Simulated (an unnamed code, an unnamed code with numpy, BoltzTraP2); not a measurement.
# Strain and the band edges of AgI

Wanted: volume and shear deformation potentials of AgI, with elastic constants from the same runs. The cell was relaxed beforehand at this level; its volume lies 5.7 % under that of the starting entry.

Method: DFT LDA, scalar-relativistic, plane waves, PAW, in the unnamed code.

This is a report of a sequence of runs, with most program output left out.

The database entry behind the starting cell differs from later determinations by our own check (about 0.3 % short), so it need not match the best structure at ambient conditions.

## 1. Starting point

It takes space group F-43m (No. 216, cubic). Conventional cell: a = 6.348 Å, b = 6.348 Å, c = 6.348 Å, α = 90.00°, β = 90.00°, γ = 90.00°. Ag has 4 I at 2.75 Å nearest. Nearest to I lie 4 Ag at 2.75 Å. Farther neighbours and most contacts between anions are not listed.

## 2. Tight relaxation

The runs that follow take small differences, which need a base closer to rest than an ordinary relaxation gives.

input.yaml reads:

```yaml
crystal:
  lattice:
    - [0.0, 3.1740117259, 3.1740117259]
    - [3.1740117259, 0.0, 3.1740117259]
    - [3.1740117259, 3.1740117259, 0.0]
  atoms:
    - { symbol: Ag, position: [0.0, 0.0, 0.0] }
    - { symbol: I, position: [0.75, 0.75, 0.75] }
kpoints:
  mp_grid: { grid: [8, 8, 8] }
hamiltonian:
  xc: lda
scf:
  occupations: { method: fixed }
output:
  forces: true
  stress: true
  eigenvalues: true
relax:
  adjacent_minimum: "off"
  f_tol: 0.001
  max_steps: 60
  cell: { stress_tol: 0.01 }
```

Started as:

```
$ dft run input.yaml --threads 2 --pin off --max-ram 5120MiB --backend cpu --events-out ev --progress --plain --runs-dir out
```

Wall time 4.3 s (2 threads of Arm Neoverse V2, shared host); peak memory 0.35 GiB.

Little changed from the start: no atom moved by 0.005 Å and no cell edge by 0.1 %.

This step gave:

```
free energy                         : -14814.3090 eV
pressure                            : 4.14e-4 GPa
energy per atom                     : -7407.1545 eV
volume per atom                     : 31.98 Å³
VBM k                               : 0, 0, 0
CBM k                               : 0, 0, 0
gap on the ground-state mesh        : 1.058 eV
direct gap on the ground-state mesh : 1.058 eV
```

## 3. Curvature at the band edges

Central differences along 13 directions give the curvature at each extremum. Two step lengths are used, which the caption names.

input.yaml, the sections that differ from step 2:

```yaml
scf:
  occupations: { method: gaussian, width: 0.01 }
  n_extra_bands: 8
output:
  eigenvalues: true
  eigenstates:
    kpoints:
      - [0.0, 0.0, 0.0]
      - [0.0, 0.004041277, 0.004041277]
      - [0.004041277, 0.0, 0.004041277]
      - [0.004041277, 0.004041277, 0.0]
      - [0.002857615, 0.002857615, 0.005715229]
      - [-0.002857615, 0.002857615, 0.0]
      - [0.002857615, 0.005715229, 0.002857615]
      - [-0.002857615, 0.0, 0.002857615]
      [... 98 more points cut here ...]
checkpoint:
  read: start.run
  write: ck
  compress: false
  write_wavefunctions: false
  write_every: 100000
# crystal, kpoints, hamiltonian: as in step 2
# relax: removed
```

It took 7.4 s on 2 threads; peak memory 0.34 GiB; 15 s of CPU time.

This step gave:

```yaml
gap: 1.058 eV
least_direct_gap_at_the_extrema: 1.058 eV
```

Principal masses from central differences at 0.008 and 0.03 1/Å; none where several bands meet, where no mass tensor could be fitted or where the gap at the point is too small for a parabola. Band extrema:

```csv
band,point,k1,k2,k3,valleys in the zone,degeneracy,E - E_VBM (eV),direct gap there (eV),m1 (m_e),m2 (m_e),m3 (m_e),DOS mass of one valley (m_e),conductivity mass (m_e),non-parabolicity (1/eV)
conduction,Γ,0,0,0,1,1,1.058,1.058,0.133,0.133,0.133,0.133,0.133,-
valence,Γ,0,0,0,1,3,0,1.058,-,-,-,-,-,-
```

The refined gap is 1.058 eV, within a few meV of the value on the ground-state mesh. The valence top is threefold here, which spin–orbit coupling would split.

## 4. Strained cell: uniform, +0.5 %

Uniform scaling of the cell gives the volume potentials and the stiffness against it.

The cell differs from the one that the last finished run ended in (a 4.489 → 4.511 Å, b 4.489 → 4.511 Å, c 4.489 → 4.511 Å).

input.yaml reads:

```yaml
crystal:
  lattice:
    - [0.0, 3.1898817845, 3.1898817845]
    - [3.1898817845, 0.0, 3.1898817845]
    - [3.1898817845, 3.1898817845, 0.0]
  atoms:
    - { symbol: Ag, position: [0.0, 0.0, 0.0] }
    - { symbol: I, position: [0.75, 0.75, 0.75] }
kpoints:
  mp_grid: { grid: [6, 6, 6] }
hamiltonian:
  xc: lda
scf:
  occupations: { method: gaussian, width: 0.01 }
  n_extra_bands: 8
output:
  forces: true
  stress: true
  eigenvalues: true
  eigenstates: { kpoints: [[0.0, 0.0, 0.0], [0.0, 0.0, 0.0]] }
  write_potential: true
  volumetric_format: npy
```

The job ended after 1.7 s (2 threads; peak memory 0.32 GiB; 3.2 s of CPU time).

From the run's Fermi level; bands 1 to 18 are filled. Levels at the listed points:

```csv
k1,k2,k3,band 16 (eV),band 17 (eV),band 18 (eV),band 19 (eV),band 20 (eV),band 21 (eV)
0,0,0,-0.5278,-0.5278,-0.5278,0.5277,5.038,5.038
0,0,0,-0.5278,-0.5278,-0.5278,0.5277,5.038,5.038
```

The pressure is -0.58 GPa.

The run ends at a pressure of -0.58 GPa.

## 5. Strained cell: uniform, -0.5 %

The same strain reversed: the difference of the two runs gives the linear term.

The cell differs from the one that the last finished run ended in (a 4.511 → 4.466 Å, b 4.511 → 4.466 Å, c 4.511 → 4.466 Å).

input.yaml, the sections that differ from step 4:

```yaml
crystal:
  lattice:
    - [0.0, 3.1581416673, 3.1581416673]
    - [3.1581416673, 0.0, 3.1581416673]
    - [3.1581416673, 3.1581416673, 0.0]
  atoms:
    - { symbol: Ag, position: [0.0, 0.0, 0.0] }
    - { symbol: I, position: [0.75, 0.75, 0.75] }
# kpoints, hamiltonian, scf, output: as in step 4
```

Wall time 1.9 s (2 threads); peak memory 0.32 GiB; 3.5 s of CPU time.

From the run's Fermi level; bands 1 to 18 are filled. Levels at the listed points:

```csv
k1,k2,k3,band 16 (eV),band 17 (eV),band 18 (eV),band 19 (eV),band 20 (eV),band 21 (eV)
0,0,0,-0.5292,-0.5292,-0.5292,0.5291,4.982,4.982
0,0,0,-0.5292,-0.5292,-0.5292,0.5291,4.982,4.982
```

The pressure is 0.66 GPa.

The run ends at a pressure of 0.66 GPa.

## 6. Strained cell: along z, +0.5 %

A stretch along z lowers the symmetry: it can split degenerate edges and shift valleys on the z axis against those on x and y.

The cell differs from the one that the last finished run ended in (a 4.466 → 4.500 Å, b 4.466 → 4.500 Å, c 4.466 → 4.489 Å).

input.yaml, the sections that differ from step 5:

```yaml
crystal:
  lattice:
    - [0.0, 3.1740117259, 3.1898817845]
    - [3.1740117259, 0.0, 3.1898817845]
    - [3.1740117259, 3.1740117259, 0.0]
  atoms:
    - { symbol: Ag, position: [0.0, 0.0, 0.0] }
    - { symbol: I, position: [0.75, 0.75, 0.75] }
# kpoints, hamiltonian, scf, output: as in step 5
```

Wall time 2.9 s (2 threads); peak memory 0.35 GiB; 5.5 s of CPU time.

From the run's Fermi level; bands 1 to 18 are filled. Levels at the listed points:

```csv
k1,k2,k3,band 16 (eV),band 17 (eV),band 18 (eV),band 19 (eV),band 20 (eV),band 21 (eV)
0,0,0,-0.5367,-0.5265,-0.5265,0.5264,5.013,5.021
0,0,0,-0.5367,-0.5265,-0.5265,0.5264,5.013,5.021
```

At this level the gap is 1.05 eV on the k-mesh of the self-consistent run, which can miss the band edges.

## 7. Strained cell: along z, -0.5 %

The cell differs from the one that the last finished run ended in (a 4.500 → 4.478 Å, b 4.500 → 4.478 Å, γ 59.8 → 60.2°).

Changes to input.yaml since step 6:

```diff
@@ -2,4 +2,4 @@
   lattice:
-    - [0.0, 3.1740117259, 3.1898817845]
-    - [3.1740117259, 0.0, 3.1898817845]
+    - [0.0, 3.1740117259, 3.1581416673]
+    - [3.1740117259, 0.0, 3.1581416673]
     - [3.1740117259, 3.1740117259, 0.0]
```

Wall time 2.8 s (2 threads); peak memory 0.34 GiB; 5.4 s of CPU time.

From the run's Fermi level; bands 1 to 18 are filled. Levels at the listed points:

```csv
k1,k2,k3,band 16 (eV),band 17 (eV),band 18 (eV),band 19 (eV),band 20 (eV),band 21 (eV)
0,0,0,-0.5354,-0.5354,-0.5252,0.5252,4.995,4.995
0,0,0,-0.5354,-0.5354,-0.5252,0.5252,4.995,4.995
```

The run ends at a pressure of 0.23 GPa.

## 8. Strained cell: shear along [111], +0.5 %

A shear along [111] gives the trigonal potential and C44. The ions follow it, since the sublattices can shift against each other.

The cell differs from the one that the last finished run ended in (a 4.478 → 4.511 Å, b 4.478 → 4.511 Å, c 4.489 → 4.511 Å, α 59.9 → 59.3°, β 59.9 → 59.3°, γ 60.2 → 59.3°).

input.yaml, the sections that differ from step 7:

```yaml
crystal:
  lattice:
    - [0.0317401173, 3.1898817845, 3.1898817845]
    - [3.1898817845, 0.0317401173, 3.1898817845]
    - [3.1898817845, 3.1898817845, 0.0317401173]
  atoms:
    - { symbol: Ag, position: [0.0, 0.0, 0.0] }
    - { symbol: I, position: [0.75, 0.75, 0.75] }
relax:
  adjacent_minimum: "off"
  f_tol: 0.002
  max_steps: 30
# kpoints, hamiltonian, scf, output: as in step 7
```

The job ended after 7 s (2 threads; peak memory 0.37 GiB).

From the run's Fermi level; bands 1 to 18 are filled. Levels at the listed points:

```csv
k1,k2,k3,band 16 (eV),band 17 (eV),band 18 (eV),band 19 (eV),band 20 (eV),band 21 (eV)
0,0,0,-0.5429,-0.5254,-0.5254,0.5254,4.904,5.067
0,0,0,-0.5429,-0.5254,-0.5254,0.5254,4.904,5.067
```

The relaxation ends 0.7 meV an atom lower, with a largest force component of 6.6e-4 eV/Å.

## 9. Strained cell: shear along [111], -0.5 %

The cell differs from the one that the last finished run ended in (a 4.511 → 4.466 Å, b 4.511 → 4.466 Å, c 4.511 → 4.466 Å, α 59.3 → 60.7°, β 59.3 → 60.7°, γ 59.3 → 60.7°).

input.yaml, the sections that differ from step 8:

```yaml
crystal:
  lattice:
    - [-0.0317401173, 3.1581416673, 3.1581416673]
    - [3.1581416673, -0.0317401173, 3.1581416673]
    - [3.1581416673, 3.1581416673, -0.0317401173]
  atoms:
    - { symbol: Ag, position: [0.0, 0.0, 0.0] }
    - { symbol: I, position: [0.75, 0.75, 0.75] }
# kpoints, hamiltonian, scf, output, relax: as in step 8
```

The job ended after 7.4 s (2 threads; peak memory 0.36 GiB; 14 s of CPU time).

From the run's Fermi level; bands 1 to 18 are filled. Levels at the listed points:

```csv
k1,k2,k3,band 16 (eV),band 17 (eV),band 18 (eV),band 19 (eV),band 20 (eV),band 21 (eV)
0,0,0,-0.5364,-0.5364,-0.5243,0.5243,4.954,4.954
0,0,0,-0.5364,-0.5364,-0.5243,0.5243,4.954,4.954
```

The relaxation ends 0.7 meV an atom lower, with a largest force component of 7.4e-4 eV/Å.

## 10. Deformation potentials

Levels of different cells share no zero. Differences between bands need none; single edges are taken against the potential at the nuclei and a deep semicore band.

This step: DFT LDA, scalar-relativistic, plane waves, PAW (unnamed code with numpy post-processing).

This step gave:

* bulk modulus: 41.5 GPa
* conduction volume potential: -4.759 eV, from the deepest semicore band
* valence volume potential: -4.662 eV, from the deepest semicore band
* C11: 46.5 GPa
* C12: 38.9 GPa
* C44: 10.8 GPa
* shear deformation potential b: -0.678 eV (Bir-Pikus, valence band at Γ)
* shear deformation potential d: -0.568 eV (Bir-Pikus, valence band at Γ)
* effective acoustic potentials: 4.76, 5.05 eV, electrons and holes, as the scattering model takes them: the volume part, with a shear part where a uniaxial potential or b and d were obtained; below cubic symmetry the r.m.s. over the strain directions that were run, each counted once
* volume deformation potential of the gap: -0.096 eV, dE_gap/dlnV
* pressure coefficient of the gap: 2.3 meV/GPa

Central differences at +-0.005; hydro per unit volume strain; trig: xy = yz = xz; mean over a degenerate set; potential at the nuclei: smooth potential under a Gaussian of 0.2 Å, mean over atoms; neither reference gives absolute potentials. Deformation, by row:

```csv
strain,band,point,kx (Å⁻¹),ky (Å⁻¹),kz (Å⁻¹),"dE/d(strain), from the electrostatic potential at the nuclei (eV)",the same from the deepest semicore band (eV),lowest branch less the mean (eV),highest branch less the mean (eV)
hydro,conduction,Γ,0,0,0,-4.198,-4.759,-,-
hydro,valence,Γ,0,0,0,-4.102,-4.662,0,0
zz,conduction,Γ,0,0,0,-4.19,-4.75,-,-
zz,valence,Γ,0,0,0,-4.096,-4.656,-1.356,0.678
trig,conduction,Γ,0,0,0,-0.012,-0.009,-,-
trig,valence,Γ,0,0,0,-0.007,-0.003,-1.967,0.984
```

One per cent more volume, by uniform scaling, moves the gap of 1.06 eV by -1 meV.

## 11. Results

```yaml
bulk_modulus: 41.5 GPa
conduction_volume_potential: -4.759 eV, from the deepest semicore band
valence_volume_potential: -4.662 eV, from the deepest semicore band
c11: 46.5 GPa
c12: 38.9 GPa
c44: 10.8 GPa
shear_deformation_potential_b: -0.678 eV (Bir-Pikus, valence band at Γ)
shear_deformation_potential_d: -0.568 eV (Bir-Pikus, valence band at Γ)
effective_acoustic_potentials: 4.76, 5.05 eV, electrons and holes, as the scattering model takes them: the volume part, with a shear part where a uniaxial potential or b and d were obtained; below cubic symmetry the r.m.s. over the strain directions that were run, each counted once
volume_deformation_potential_of_the_gap: -0.096 eV, dE_gap/dlnV
pressure_coefficient_of_the_gap: 2.3 meV/GPa
```

**Reading.** The gap changes by -0.10 eV per unit of uniform volume strain, and by 2 meV per GPa of hydrostatic pressure. The gap hardly moves with uniform scaling of the cell. Differences between bands need no reference. Shifts of a single edge depend on the reference, and neither one used here is absolute. Spin–orbit coupling is left out, which can shift and split bands of the heavier elements.

[Launcher and loader lines and one remark on files are left out of these logs.]

[Logs are printed without paths, hosts, clocks, repeated set-up lines and the standing remarks that a program may print on its own settings, such as how far it seeks lower states.]

[Hosts, paths, dates, database ids (printed as entryN), source tags and the programs' standing remarks are cut or masked in the printed files.]
